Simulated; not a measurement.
# Charge state −1 of H_Cl in KCl (Fm-3m), part 2 of 2

Aim: the structure, spin and electronic states of H_Cl in KCl (Fm-3m) with charge −1. The model is a cell of 54 host atoms with 1 Cl taken out and 1 H put in.

Plane-wave PAW DFT, PBEsol; relaxation and single points of a defect supercell at fixed charge in a uniform background.

So far: The starting structure; Relaxation, PBEsol.

## Step 3: Single point

Level of this step: plane-wave PAW DFT, PBEsol; single point of a charged defect supercell on the structure relaxed with PBEsol.

The relaxed structure is kept and the sampling changed to a 2×2×2 shifted mesh. This run also reports how far each state near the gap is spread, and the spin density at the nuclei.

The sampling is now a 2×2×2 shifted mesh.

qm1_M1.point/input.yaml reads:

```yaml
crystal:
  checkpoint: "../qm1_M1.relax.run"
  host: checkpoint
total_charge: -1
basis:
  ecutwfc: 420
  xc_grid: 2
hamiltonian:
  xc: pbesol
kpoints:
  mp_grid: { grid: [2, 2, 2], shift: [0.5, 0.5, 0.5] }
magnetization:
  spin_polarized: true
  initial_magnetization: 1
  spin_locking: { lock_magnetization: hard }
scf:
  occupations: { method: fermi_dirac, width: 0.01 }
  max_iter: 80
output:
  forces: true
  eigenvalues: true
  charged_corrections:
    epsilon: 2.38
    static_epsilon: 5.25
    defect_position: [0.5, 0.5, 0.5]
  eigenstates: { localisation: true }
  populations: true
  efg: {}
  band_densities: [{ bands: [v1, v1] }, { bands: [c1, c1] }]
  write_density: true
  write_potential: true
  volumetric_format: npy
  elf: true
checkpoint:
  read: "../qm1_M1.relax.run"
  write: "../qm1_M1.point.run"
  compress: false
  write_wavefunctions: false
  write_every: 100000
```

Command:

```sh
> dft run input.yaml --threads 4 --pin off --max-ram 14131MiB --backend cpu --events-out ev --progress --plain --runs-dir out
```

Numbers of over 12 decimals in the logs are rounded to 6 here.

What it wrote:

```text
[...]
crystal.checkpoint: the structure is that of <dir>, a `relax` run, at its step 3: its result, under pbesol at a charge of -1 e; 54 atoms read, 0 with a starting moment; crystal.structure_sha256 for this input is
[...]
Crystal: 54 atoms, lattice volume = 1642.389 Å³
Basis set: ecut = 420 eV, 32143 PW (Γ), exchange–correlation on 180×180×180 points (8 copies of the dense FFT grid, shifted against one another)
Bands: 268, of which v1, the nominal top of the filled ones, is band 214 counted from 1 (213 counted from 0)
Symmetry: 1 space group operations
[...]
k-points: 4 of 8 (time reversal used)
[...]
Stability of the state it starts from, as read at its close in the collinear treatment: not read negative (Ritz values of 1 − χ₀K, real part plus size of imaginary part, from 1.0 to 1.8, by its mixing steps under no symmetry); [...]
Starting moments: Σ|m| = 1 μB on 54 of 54 sites; this step starts from the density that it was given
[...]
iter 1 solved again at ethr=7.57e-7 eV; its pass at ethr=3.10e-3 eV (dr2=3.23e-3 eV) is discarded
[...]
SCF iter   7: F=-68624.828925 eV  HF=-68624.828925 eV  |F-HF|=1.69e-9  |Δ(HF+E_count)|=   5.05e-8  Δρ=1.45e-7 (↑1.31e-7 ↓1.45e-7)  dr2=1.85e-9  dr2_m=5.49e-11  M=1.000 μB ∫|m|=1.026 μB  ethr=8.75e-12  ⟨swp⟩=8.4  Hψ=10715  notcnv=0
SCF 1 converged in 7 iterations: F = -68624.828925 eV  dr2 = 1.85e-9
[...]
SCF converged after 7 iterations
[...]
Magnetization: 1.0000 μB (214.0000 up, 213.0000 down)
Absolute magnetization: 1.0268 μB (∫|ρ↑−ρ↓|, with the PAW one-centre terms)
[...]
Per-site moments (μB) at R_I (Å): [(0.00668488, 1.300037), (0.00277957, 1.285252), (0.00559429, 1.286001), [... 51 left out ...]
Free energy (F): -68624.828925 eV
[...]
Internal energy: -68624.828925 eV  (E = F + TS)
E sigma→0 (E₀):  -68624.828925 eV
Fermi energy:    6.287914 (↑ 6.605092, ↓ 4.379180) eV
[...]
--- Forces (eV/Å), atoms counted from 1 ---
  atom   1  K      0.00328452     0.00451519    -0.00014440
  atom   2  Cl    -0.00132536     0.00475721     0.00019707
  [... 7 atoms left out ...]
  atom  10  Cl    -0.00915764    -0.01251524    -0.01389565
  [... 1 atom left out ...]
  atom  12  Cl     0.00907508    -0.00061036    -0.00133508
  [... 13 atoms left out ...]
  atom  26  Cl    -0.00837330    -0.01198492    -0.01087174
  [... 1 atom left out ...]
  atom  28  H     -0.00188339    -0.00055525     0.00273161
  atom  29  K      0.00820379     0.00918215     0.01002468
  [... 3 atoms left out ...]
  atom  33  K      0.00512729     0.01523943     0.01037006
  [... 1 atom left out ...]
  atom  35  K     -0.01677295    -0.01001803    -0.01597408
  [... 9 atoms left out ...]
  atom  45  K      0.01683136     0.00882496     0.00880540
  [... 1 atom left out ...]
  atom  47  K     -0.00969260    -0.01379588    -0.01259155
  [... 3 atoms left out ...]
  atom  51  K     -0.01057651    -0.01037992    -0.01331566
  [... 3 atoms left out ...]
  max |Σ_I F_I| component: 1.73e-6 eV/Å
--- PAW observables at the nuclei: V_zz in 10²¹ V/m², potentials from the cell's mean, atoms counted from 1 ---
  [... 18 lines on atoms farther from the defect left out ...]
  atom  10  Cl V_zz =    +0.315041   η = 0.8708   by run symmetry: allowed
            electrostatic potential = -1772.709343 V   contact ρ = 24016.338727 e/Å³   contact ρ_s (e/Å³): all electrons +0.448126, valence +0.442202
  [... 2 lines on atoms farther from the defect left out ...]
  atom  12  Cl V_zz =    +0.277275   η = 0.8130   by run symmetry: allowed
[...]
atom  26  Cl V_zz =    +0.316059   η = 0.8237   by run symmetry: allowed
[...]
atom  28  H  V_zz =    +0.003948   η = 0.1541   by run symmetry: allowed
[...]
atom  29  K  V_zz =    +0.429939   η = 0.1263   by run symmetry: allowed
[...]
atom  33  K  V_zz =    +0.440371   η = 0.1327   by run symmetry: allowed
[...]
atom  35  K  V_zz =    +0.415506   η = 0.1254   by run symmetry: allowed
[...]
atom  45  K  V_zz =    +0.445642   η = 0.1290   by run symmetry: allowed
[...]
atom  47  K  V_zz =    +0.417758   η = 0.1605   by run symmetry: allowed
[...]
atom  51  K  V_zz =    +0.458222   η = 0.1093   by run symmetry: allowed
[...]
--- Charged-cell corrections in eV (Makov–Payne, q = -1.000 e, ε = 2.380 of the electrons, 5.250 with the ions) ---
[...]
E_corr1          = +0.740558  (monopole, q²α_M/2εL)
  F Makov-Payne    = n/a  (the rows are of the electrons' constant alone; dft place-levels tells what screens the charge)
[...]
--- Band table (eV; the first three rows and the last of 8) ---
[...]
[... further k-points left out ...]
--- Löwdin populations: 54 sites ---
  site symbol       q [e]    m [muB]
     0      K      8.2812     0.0415
     1     Cl      7.7050     0.0061
  [... 7 atoms left out ...]
     9     Cl      7.7056     0.0051
  [... 1 atom left out ...]
    11     Cl      7.7056     0.0055
  [... 13 atoms left out ...]
    25     Cl      7.7055     0.0051
  [... 1 atom left out ...]
    27      H      1.5655     0.0104
    28      K      8.2882     0.0215
  [... 3 atoms left out ...]
    32      K      8.2881     0.0218
  [... 1 atom left out ...]
    34      K      8.2881     0.0217
  [... 9 atoms left out ...]
    44      K      8.2880     0.0220
  [... 1 atom left out ...]
    46      K      8.2883     0.0218
  [... 3 atoms left out ...]
    50      K      8.2883     0.0221
  [... 3 atoms left out ...]
  spilling = 0.003837 (of n_electrons = 427.000000)
--- Band densities, each state counted as filled ---
  window                                       electrons  max residual (eV)  cut levels
  bands: [v1, v1]                    1.000000 + 1.000000             3.8e-4           0
  bands: [c1, c1]                    1.000000 + 1.000000             1.5e-4           0
```

Run time: 5.9 min. Hardware: 4 threads of Arm Neoverse V1, shared host; peak memory 8 GiB; 22 min of CPU time.

Under PBEsol at a 2×2×2 shifted mesh the largest force component on this structure is 0.02 eV/Å.

From eigenstates.tsv, first k-point; energies on the run's zero. The participation number counts the atoms that a state is spread over, of 54; bands count from 0.

```tsv
spin	band	energy (eV)	occupation	participation	largest share on	share
down	207	0.658	1.00	20.1	Cl6	0.09
down	208	0.658	1.00	19.9	Cl14	0.10
down	209	0.722	1.00	26.2	Cl6	0.05
down	210	0.789	1.00	27.1	Cl14	0.05
down	211	0.790	1.00	27.0	Cl6	0.05
down	212	2.592	1.00	1.4	H28	0.83
down	213	6.147	0.00	53.0	K1	0.02
down	214	7.128	0.00	47.9	H28	0.05
down	215	7.385	0.00	22.3	H28	0.13
down	216	7.387	0.00	22.4	H28	0.13
down	217	7.453	0.00	52.7	K1	0.02
up	208	0.652	1.00	19.9	Cl14	0.10
up	209	0.716	1.00	26.3	Cl6	0.05
up	210	0.784	1.00	27.1	Cl14	0.05
up	211	0.784	1.00	27.0	Cl6	0.05
up	212	2.563	1.00	1.5	H28	0.83
up	213	6.079	1.00	53.0	K1	0.02
up	214	7.068	0.00	49.3	H28	0.05
up	215	7.322	0.00	22.5	H28	0.13
up	216	7.323	0.00	22.6	H28	0.13
up	217	7.390	0.00	52.7	K1	0.02
up	218	7.441	0.00	52.3	K39	0.02
```

Valence electrons by atom (Löwdin), nearest atoms first, with the excess over far atoms of the same element, which can also hold differences between inequivalent host sites (the log counts sites from 0):

```tsv
atom	distance from the centre (Å)	electrons	excess
H28	0.01	1.565	-
K29	3.02	8.288	0.015
K33	3.02	8.288	0.015
K35	3.03	8.288	0.015
K45	3.03	8.288	0.015
K47	3.03	8.288	0.015
K51	3.03	8.288	0.015
Cl10	4.38	7.706	0.001
```

The atoms' spheres hold 0.21 of the 1 μB, none over 0.01 μB.

Isotropic hyperfine couplings from the contact spin densities (Fermi contact term with core polarisation, no dipolar part), the largest:

```tsv
atom	isotope	distance from the centre (Å)	contact spin density (e/Å³)	A (MHz)
Cl54	35Cl	7.64	0.640	41.6
Cl2	35Cl	7.65	0.637	41.4
Cl50	35Cl	6.22	0.614	39.9
Cl38	35Cl	6.21	0.611	39.7
Cl42	35Cl	6.21	0.611	39.7
Cl18	35Cl	6.21	0.609	39.6
Cl14	35Cl	6.20	0.609	39.6
Cl6	35Cl	6.20	0.607	39.4
Cl52	35Cl	7.64	0.579	37.6
Cl4	35Cl	7.64	0.578	37.6
```

ELF in the ac plane at fractional y = 0.500, through the centre, with atoms of Cl and H within 0.45 Å of it. It is the smooth field of the valence electrons, not physical close to the nuclei.

Ten even steps from '0' (0.08 × 1e-1) to '9' (9.99 × 1e-1), each cell a mean:
```
0123321000000023321000000013332100000
0367776410000257777520000146777631000
0378888863000268888874100157888875200
0268864787400158874687510037875588620
0036886688620015886688740004787678851
0002578888730001478888751000368888862
0000025666520000024666530000013566641
0000000111100000000111100000000011110
0123321000000001210000000013332000000
0367776410000048887510000147777631000
0378888873000159999983000157888875200
0268864787410049999999400047875588620
0026886688730005999999820014787678851
0002578888730000379999830000368888762
0000025666520000003566410000013566641
0000000111100000000000000000000011100
0123321000000023332000000023332100000
0367776410000257777520000147777631000
0478888863000268888874100157888885200
0268864787400157874688510037874588620
0036886688620015887688740014787678851
0002578888730001478888751000367888762
0000025666520000014566530000013566641
0000000111100000000011100000000011100
```
Columns run along a (13.2 Å), rows up along c (13.2 Å). Atoms in or near the plane, at fractional coordinates: Cl at (0.17, 0.17), Cl at (0.17, 0.50), Cl at (0.17, 0.83), Cl at (0.50, 0.17), H at (0.50, 0.50), Cl at (0.50, 0.83), Cl at (0.83, 0.17), Cl at (0.83, 0.50), Cl at (0.83, 0.83).

Electrostatic potential energy in the ac plane at fractional y = 0.500, through the centre, with atoms of Cl and H within 0.45 Å of it. With pseudopotentials it is smooth inside the atoms' cores, unlike the true potential.

Ten even steps from '0' (-45 eV) to '9' (8 eV), each cell a mean:
```
9999999999999999999999999999999999999
9999999999999999999999999999999999999
9998535799999998634799999999743589999
9998300169999999500049999999710027999
9999730038999999840017999999962005899
9999997568999999997668999999998667999
9999999999999999999999999999999999999
9999999999999999999999999999999999999
9999999999999999999999999999999999999
9999999999999999999999999999999999999
9998534799999999999999999999633589999
9998300159999999973699999999610038999
9999830038999999997699999999961015999
9999997668999999999999999999998667999
9999999999999999999999999999999999999
9999999999999999999999999999999999999
9999999999999999999999999999999999999
9999999999999999999999999999999999999
9998434799999998533699999999633589999
9998300169999999500048999999610027999
9999730038999999851017999999962015999
9999997668999999998668999999998667999
9999999999999999999999999999999999999
9999999999999999999999999999999999999
```
Columns run along a (13.2 Å; values clipped at the 3rd and 97th percentile), rows up along c (13.2 Å). Atoms in or near the plane, at fractional coordinates: Cl at (0.17, 0.17), Cl at (0.17, 0.50), Cl at (0.17, 0.83), Cl at (0.50, 0.17), H at (0.50, 0.50), Cl at (0.50, 0.83), Cl at (0.83, 0.17), Cl at (0.83, 0.50), Cl at (0.83, 0.83).

Valence density in the ac plane at fractional y = 0.500, through the centre, with atoms of Cl and H within 0.45 Å of it. It is the smooth field of the valence electrons, not physical close to the nuclei.

Ten even steps from '0' (0.0 e/Å³) to '9' (1.7 e/Å³), each cell a mean:
```
0000000000000000000000000000000000000
0001221000000001221000000001121100000
0013786410000002687420000002588631000
0003884851000002794772000001595584100
0001487894100000377795100000158797200
0000024653100000014663100000012564200
0000000111000000000111000000000011000
0000000000000000000000000000000000000
0000000000000000000000000000000000000
0001221000000000000000000001121000000
0013787410000000011000000002588620000
0003884862000000135310000001595583100
0001387894100000013310000000268796200
0000024653100000000000000000013564200
0000000110000000000000000000000011000
0000000000000000000000000000000000000
0000000000000000000000000000000000000
0001221000000001221000000001222100000
0013787310000002688520000002588620000
0003874851000002794772000001595584100
0001487883100000268895100000258796200
0000024652100000013553100000012554200
0000000110000000000011000000000011000
0000000000000000000000000000000000000
```
Columns run along a (13.2 Å), rows up along c (13.2 Å). Atoms in or near the plane, at fractional coordinates: Cl at (0.17, 0.17), Cl at (0.17, 0.50), Cl at (0.17, 0.83), Cl at (0.50, 0.17), H at (0.50, 0.50), Cl at (0.50, 0.83), Cl at (0.83, 0.17), Cl at (0.83, 0.50), Cl at (0.83, 0.83).

From the caveats of place-levels on the PBEsol run of this state at a 2×2×2 shifted mesh, each cut to its opening words:

- charge −1 (1 μB): it parts from the run at its places by a charge that spreads by about 4.3 Å along one vector (1.9 Å or more is wide), by its potential at epsilon 2.38, taken [...]
- charge −1 (1 μB): a band-filling correction moves a carrier to the host's band edge, which changes its energy by -0.640 eV
- charge −1 (1 μB): its alignment with the host at atomic sites is doubtful: the cell is too small to show whether the defect's potential has decayed: take a larger one
- charge −1 (1 μB): its moments are held at its close (magnetization.spin_locking), by a field of 0.141 eV a Bohr magneton, and its energy and levels are of the state that this [...]

## Step 4: Summary of results

```
charge                                                                 : −1
total moment                                                           : 1.00 μB, locked in the input
energy gained in the first finished relaxation of this state as set up : 0.17 eV, from the randomly displaced start
largest displacement from the ideal sites                              : 0.10 Å
neighbours of H28                                                      : K 3.02, K 3.02, K 3.02, K 3.03, K 3.03, K 3.03 Å
move of H28 off its site                                               : 0.01 Å
states at the filling edge                                             : highest filled above lowest empty
```

What this shows: At charge −1 the cell relaxes by 0.17 eV from its start (a figure that depends in part on that start) in its first finished relaxation; after the last one (PBEsol) atoms stand up to 0.10 Å from the ideal sites. place-levels (PBEsol) holds charge −1 at 1 μB, and puts (0/−1) at 5.16 eV (with band filling) above the valence top, with a gap of 5.10 eV. The energy fell by 0.173 eV from the randomly displaced start; against the sites as typed, K29 ends farthest off, by 0.10 Å, once the mean shift is taken out. Against a neutral run at the same places, place-levels reads the difference in charge as wide (4.29 Å where it is widest against the cell, wide from 1.87 Å); the carrier so read can be that of either run. Under PBEsol at a 2×2×2 shifted mesh, the highest filled level lies above the lowest empty one, over k-points or spin channels, under a smearing of 0.01 eV. Under PBEsol at a 2×2×2 shifted mesh, the place-levels run that reads this state adds a band-filling term of -0.64 eV, which it does where it finds carriers beyond a band edge of the host. Under PBEsol the spin or a carrier reads as spread out; as far as it is, those hyperfine couplings shrink as the cell grows and aren't those of a centre alone. What this leaves open: PBEsol makes the gap too small and tends to spread out bound carriers.

[Logs are printed without paths, hosts, clocks, repeated set-up lines and the standing remarks that a program may print on its own settings, such as how far it seeks lower states.]

[Hosts, paths, dates, database ids (printed as entryN), source tags and the programs' standing remarks are cut or masked in the printed files.]

[A defect's name tells the site on which it was built; relaxed atoms can leave that site.]

[For some hosts the program warned that the k-mesh of the response run may be too coarse for force constants and the static dielectric constant; such warnings are not shown here.]
